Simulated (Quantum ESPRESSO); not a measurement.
# Band extrema and thermoelectric coefficients of ZnCdS2, part 5 of 7

Aim: where do the bands of ZnCdS2 have their extrema, how heavy are electrons and holes, and what Seebeck coefficient follows?

Quantum ESPRESSO 7.5; DFT LDA, scalar-relativistic, plane waves, GBRV ultrasoft pseudopotentials.

So far, gap on the ground-state mesh (eV): step 2 (a first look on a coarse mesh) 1.03; step 3 (relaxing the structure) 1.27. The relaxed cell has a = 3.885, c = 6.461 Å (conventional setting).

**6. Bands along a path**

Eigenvalues along a path through the zone show the dispersion between the points of the mesh.

A path through the symmetry points, for the eye.

The input, bands.in:

```
&control
  verbosity = 'high'
   calculation = 'bands'
   prefix = 'x'
   outdir = './tmp'
   pseudo_dir = './pseudo'
/
&system
  nbnd = 32
   ibrav = 0
   nat = 4
   ntyp = 3
   ecutwfc = 45.0
   ecutrho = 270.0
   occupations = 'fixed'
/
&electrons
  diago_full_acc = .true.
  diago_thr_init = 1.0d-9
   conv_thr = 1.0d-12
   mixing_beta = 0.7
   electron_maxstep = 100
/
ATOMIC_SPECIES
 Zn     65.3800  Zn.upf
 Cd    112.4140  Cd.upf
 S      32.0600  S.upf
CELL_PARAMETERS angstrom
     3.884714198    0.000000000    0.000000000
    -1.942357099    3.364261182    0.000000000
     0.000000000    0.000000000    6.461391916
ATOMIC_POSITIONS crystal
 Zn     0.000000000   0.000000000   0.998975194
 Cd     0.333333333   0.666666667   0.508112944
 S      0.333333333   0.666666667   0.891995653
 S      0.000000000   0.000000000   0.352916208
K_POINTS crystal
 75
   0.000000000  0.000000000  0.000000000 1
   0.062500000  0.000000000  0.000000000 1
   0.125000000  0.000000000  0.000000000 1
   0.187500000  0.000000000  0.000000000 1
   0.250000000  0.000000000  0.000000000 1
   0.312500000  0.000000000  0.000000000 1
   0.375000000  0.000000000  0.000000000 1
   0.437500000  0.000000000  0.000000000 1
      [... 67 more points cut here ...]
```

Command:

```bash
$ OMP_NUM_THREADS=1 mpirun -n 4 pw.x -nk 4 -in bands.in > bands.out
```

The program printed:

```text
[banner, memory and clock lines left out]
Program PWSCF v.7.5

     Atomic positions and unit cell read from directory:
     ./tmp/x.save/

     Message from routine setup:
     using ibrav=0 with symmetry is DISCOURAGED, use correct ibrav instead

     G-vector sticks info

     bravais-lattice index     =            0
     lattice parameter (alat)  =       7.3410  a.u.
     unit-cell volume          =     569.8643 (a.u.)^3
     number of atoms/cell      =            4
     number of atomic types    =            3
     number of electrons       =        44.00
     number of Kohn-Sham states=           32
     kinetic-energy cutoff     =      45.0000  Ry
     charge density cutoff     =     270.0000  Ry
     Exchange-correlation=  SLA  PZ   NOGX NOGC
                           (   1   1   0   0   0   0   0)

     celldm(1)=   7.341046  celldm(2)=   0.000000  celldm(3)=   0.000000
     celldm(4)=   0.000000  celldm(5)=   0.000000  celldm(6)=   0.000000

     crystal axes: (cart. coord. in units of alat)
               a(1) = (   1.000000   0.000000   0.000000 )
               a(2) = (  -0.500000   0.866025   0.000000 )
               a(3) = (   0.000000   0.000000   1.663286 )

     reciprocal axes: (cart. coord. in units 2 pi/alat)
               b(1) = (  1.000000  0.577350 -0.000000 )
               b(2) = (  0.000000  1.154701  0.000000 )
               b(3) = (  0.000000 -0.000000  0.601219 )

     PseudoPot. # 1 for Zn read from file:
     ./pseudo/Zn.upf
     Pseudo is Ultrasoft, Zval = 20.0
     Using radial grid of  943 points,  6 beta functions with:
                l(1) =   0
                l(2) =   0
                l(3) =   1
                l(4) =   1
                l(5) =   2
                l(6) =   2
     Q(r) pseudized with  8 coefficients,  rinner =    1.100   1.100   1.100
                                                       1.100   1.100

     PseudoPot. # 2 for Cd read from file:
     ./pseudo/Cd.upf
     Pseudo is Ultrasoft + core correction, Zval = 12.0
     Using radial grid of  889 points,  6 beta functions with:
                l(1) =   0
                l(2) =   0
                l(3) =   1
                l(4) =   1
                l(5) =   2
                l(6) =   2
     Q(r) pseudized with  6 coefficients,  rinner =    1.000   1.000   1.000
                                                       1.000   1.000

     PseudoPot. # 3 for S  read from file:
     ./pseudo/S.upf
     Pseudo is Ultrasoft + core correction, Zval =  6.0
     Using radial grid of  907 points,  6 beta functions with:
                l(1) =   0
                l(2) =   0
                l(3) =   1
                l(4) =   1
                l(5) =   2
                l(6) =   2
     Q(r) pseudized with  8 coefficients,  rinner =    1.300   1.300   1.300
                                                       1.300   1.300

     atomic species   valence    mass     pseudopotential
     Zn               20.00    65.38000     Zn( 1.00)
     Cd               12.00   112.41400     Cd( 1.00)
     S                 6.00    32.06000     S ( 1.00)

      6 Sym. Ops. (no inversion) found

   Cartesian axes

     site n.     atom                  positions (alat units)
         1        Zn     tau(   1) = (   0.0000000   0.0000000   1.6615818  )
         2        Cd     tau(   2) = (  -0.0000000   0.5773503   0.8451373  )
         3        S      tau(   3) = (  -0.0000000   0.5773503   1.4836442  )
         4        S      tau(   4) = (   0.0000000   0.0000000   0.5870007  )

   Crystallographic axes

     site n.     atom                  positions (cryst. coord.)
         1        Zn     tau(   1) = (  0.0000000  0.0000000  0.9989752  )
         2        Cd     tau(   2) = (  0.3333333  0.6666667  0.5081129  )
         3        S      tau(   3) = (  0.3333333  0.6666667  0.8919957  )
         4        S      tau(   4) = (  0.0000000  0.0000000  0.3529162  )

     number of k points=    75
                       cart. coord. in units 2pi/alat
        k(    1) = (   0.0000000   0.0000000   0.0000000), wk =   0.0266667
        k(    2) = (   0.0625000   0.0360844   0.0000000), wk =   0.0266667
        k(    3) = (   0.1250000   0.0721688   0.0000000), wk =   0.0266667
        k(    4) = (   0.1875000   0.1082532   0.0000000), wk =   0.0266667
        k(    5) = (   0.2500000   0.1443376   0.0000000), wk =   0.0266667
        k(    6) = (   0.3125000   0.1804220   0.0000000), wk =   0.0266667
        [...]

                       cryst. coord.
        k(    1) = (   0.0000000   0.0000000   0.0000000), wk =   0.0266667
        k(    2) = (   0.0625000   0.0000000   0.0000000), wk =   0.0266667
        k(    3) = (   0.1250000   0.0000000   0.0000000), wk =   0.0266667
        k(    4) = (   0.1875000  -0.0000000   0.0000000), wk =   0.0266667
        k(    5) = (   0.2500000   0.0000000   0.0000000), wk =   0.0266667
        k(    6) = (   0.3125000  -0.0000000   0.0000000), wk =   0.0266667
        [...]

     Dense  grid:    42645 G-vectors     FFT dimensions: (  40,  40,  64)

     Smooth grid:    23297 G-vectors     FFT dimensions: (  32,  32,  54)

     Dynamical RAM for                 wfc:       1.42 MB

     Dynamical RAM for     wfc (w. buffer):       1.42 MB

     Dynamical RAM for           str. fact:       1.95 MB

     Dynamical RAM for           local pot:       0.00 MB

     Dynamical RAM for          nlocal pot:       3.19 MB

     Dynamical RAM for                qrad:       3.96 MB

     Dynamical RAM for          rho,v,vnew:       4.30 MB

     Dynamical RAM for           G-vectors:       2.62 MB

     Dynamical RAM for          h,s,v(r/c):       0.19 MB

     Dynamical RAM for          <psi|beta>:       0.04 MB

     Dynamical RAM for                 psi:       2.84 MB

     Dynamical RAM for                hpsi:       2.84 MB

     Dynamical RAM for                spsi:       2.84 MB

     Dynamical RAM for      wfcinit/wfcrot:       2.86 MB

     Dynamical RAM for           addusdens:      31.07 MB

     The potential is recalculated from file :
     ./tmp/x.save/charge-density

     negative rho (up, down):  2.003E-02 0.000E+00
     Starting wfcs are   30 randomized atomic wfcs +    2 random wfcs

     Band Structure Calculation
     Davidson diagonalization with overlap

     Computing kpt #:     1  of    19 on this pool

     Computing kpt #:     2  of    19 on this pool

     Computing kpt #:     3  of    19 on this pool

     Computing kpt #:     4  of    19 on this pool

     Computing kpt #:     5  of    19 on this pool

     Computing kpt #:     6  of    19 on this pool

     Computing kpt #:     7  of    19 on this pool

     Computing kpt #:     8  of    19 on this pool

     Computing kpt #:     9  of    19 on this pool

     Computing kpt #:    10  of    19 on this pool

     Computing kpt #:    11  of    19 on this pool

     Computing kpt #:    12  of    19 on this pool

     Computing kpt #:    13  of    19 on this pool

     Computing kpt #:    14  of    19 on this pool

     Computing kpt #:    15  of    19 on this pool

     Computing kpt #:    16  of    19 on this pool

     Computing kpt #:    17  of    19 on this pool

     Computing kpt #:    18  of    19 on this pool

     Computing kpt #:    19  of    19 on this pool

     ethr =  1.00E-09,  avg # of iterations = 55.1

     End of band structure calculation

          k = 0.0000 0.0000 0.0000 (  2925 PWs)   bands (ev):

  -117.7348 -72.3689 -72.3671 -72.3671  -6.5313  -5.6954  -1.2920  -1.2920
    -1.0764  -0.8201  -0.8201   0.0075   0.0075   0.4040   0.4095   0.4095
     1.2184   5.5806   5.5806   6.3945   6.6996   6.6996   7.9660   9.5208
    12.6885  12.6885  12.7967  14.3426  14.3426  15.0551  16.4892  16.4892

          k = 0.0625 0.0361 0.0000 (  2899 PWs)   bands (ev):

  -117.7348 -72.3688 -72.3671 -72.3671  -6.5078  -5.6846  -1.2849  -1.2834
    -1.0691  -0.8241  -0.8195   0.0084   0.0147   0.3820   0.4097   0.4301
     1.2556   5.3367   5.5192   6.3337   6.4523   6.6676   8.2594   9.7073
    12.5391  12.7730  12.9012  14.1917  14.4256  14.9382  16.1594  16.4008

          k = 0.1250 0.0722 0.0000 (  2893 PWs)   bands (ev):

  -117.7348 -72.3688 -72.3671 -72.3671  -6.4392  -5.6542  -1.2629  -1.2592
    -1.0485  -0.8338  -0.8168   0.0124   0.0351   0.3572   0.4106   0.4526
     1.3623   4.7803   5.3525   5.7868   6.3432   6.5749   8.7918  10.1307
    12.2471  12.9945  13.1308  13.8958  14.6322  14.6562  15.7077  16.2724

          k = 0.1875 0.1083 0.0000 (  2891 PWs)   bands (ev):

  -117.7348 -72.3687 -72.3671 -72.3671  -6.3319  -5.6104  -1.2260  -1.2252
    -1.0177  -0.8435  -0.8095   0.0231   0.0658   0.3343   0.4127   0.4784
     1.5233   4.1280   5.1213   5.1398   6.1788   6.4337   9.3100  10.4866
    12.0691  13.1237  13.2530  13.9191  14.3667  14.9996  15.3967  16.3287

     [... levels at further points cut ...]
          k = 0.3333 0.5774 0.0000 (  2892 PWs)   bands (ev):

  -117.7348 -72.3687 -72.3672 -72.3672  -5.5797  -5.5486  -1.1970  -0.9052
    -0.8764  -0.8341  -0.5181   0.1944   0.2978   0.3608   0.3883   0.6722
     2.0057   2.6083   2.7265   4.1900   4.3124   4.6547  10.5303  11.9396
    12.1344  13.6317  13.9709  14.7934  15.4043  15.5134  16.1033  17.3826

     XML data file, pseudopotentials, collected wavefunctions
```

Run time: 22 s. Hardware: 4 MPI ranks of Intel Xeon Platinum 8488C (Sapphire Rapids), shared host; peak memory 0.09 GiB; 89 s of CPU time.

Electronic bands along the path, in eV, zero at the Fermi or highest occupied level of the dense run; v1 is the highest filled band, c1 the lowest empty one:

| point | v4 | v3 | v2 | v1 | c1 | c2 | c3 | c4 |
| --- | --- | --- | --- | --- | --- | --- | --- | --- |
| Γ | -1.12 | -0.30 | 0.00 | 0.00 | 1.27 | 2.82 | 5.99 | 5.99 |
| halfway | -2.21 | -1.83 | -0.77 | -0.43 | 3.03 | 3.85 | 5.34 | 6.25 |
| M | -3.39 | -2.42 | -1.86 | -0.86 | 3.27 | 3.83 | 4.71 | 6.59 |
| halfway | -3.45 | -2.85 | -1.99 | -1.48 | 4.16 | 4.38 | 4.73 | 6.65 |
| K | -3.97 | -2.51 | -2.39 | -2.04 | 3.83 | 5.24 | 5.43 | 6.93 |
| halfway | -2.73 | -2.12 | -0.94 | -0.79 | 3.51 | 4.61 | 5.18 | 5.51 |
| Γ | -1.12 | -0.30 | 0.00 | 0.00 | 1.27 | 2.82 | 5.99 | 5.99 |
| halfway | -1.02 | -1.02 | -0.12 | -0.12 | 2.16 | 2.96 | 5.64 | 6.06 |
| A | -0.89 | -0.89 | -0.28 | -0.28 | 2.61 | 3.33 | 5.26 | 6.18 |
| halfway | -2.05 | -1.62 | -1.51 | -0.84 | 3.42 | 4.02 | 4.97 | 5.84 |
| L | -2.04 | -1.89 | -1.73 | -1.35 | 2.89 | 3.27 | 4.58 | 5.52 |
| halfway | -2.82 | -2.21 | -1.70 | -1.50 | 3.56 | 3.81 | 5.15 | 5.92 |
| H | -3.42 | -2.78 | -1.60 | -1.47 | 4.01 | 4.20 | 5.42 | 6.14 |
| halfway | -2.05 | -1.91 | -1.61 | -1.28 | 3.75 | 4.47 | 5.01 | 5.88 |
| A | -0.89 | -0.89 | -0.28 | -0.28 | 2.61 | 3.33 | 5.26 | 6.18 |
| jump to L | -2.04 | -1.89 | -1.73 | -1.35 | 2.89 | 3.27 | 4.58 | 5.52 |
| halfway | -2.78 | -2.27 | -1.59 | -1.07 | 2.91 | 3.59 | 5.04 | 5.85 |
| M | -3.39 | -2.42 | -1.86 | -0.86 | 3.27 | 3.83 | 4.71 | 6.59 |
| jump to H | -3.42 | -2.78 | -1.60 | -1.47 | 4.01 | 4.20 | 5.42 | 6.14 |
| halfway | -3.76 | -2.35 | -1.99 | -1.97 | 4.39 | 4.63 | 4.84 | 6.42 |
| K | -3.97 | -2.51 | -2.39 | -2.04 | 3.83 | 5.24 | 5.43 | 6.93 |

On this path the gap is direct, 1.27 eV, with the valence top at Γ and the conduction bottom at Γ.

(Part 5 of 7 ends here.)

[Launcher and loader lines and one remark on files are left out of these logs.]

[Logs are printed without paths, hosts, clocks, repeated set-up lines and the standing remarks that a program may print on its own settings, such as how far it seeks lower states.]

[Hosts, paths, dates, database ids (printed as entryN), source tags and the programs' standing remarks are cut or masked in the printed files.]
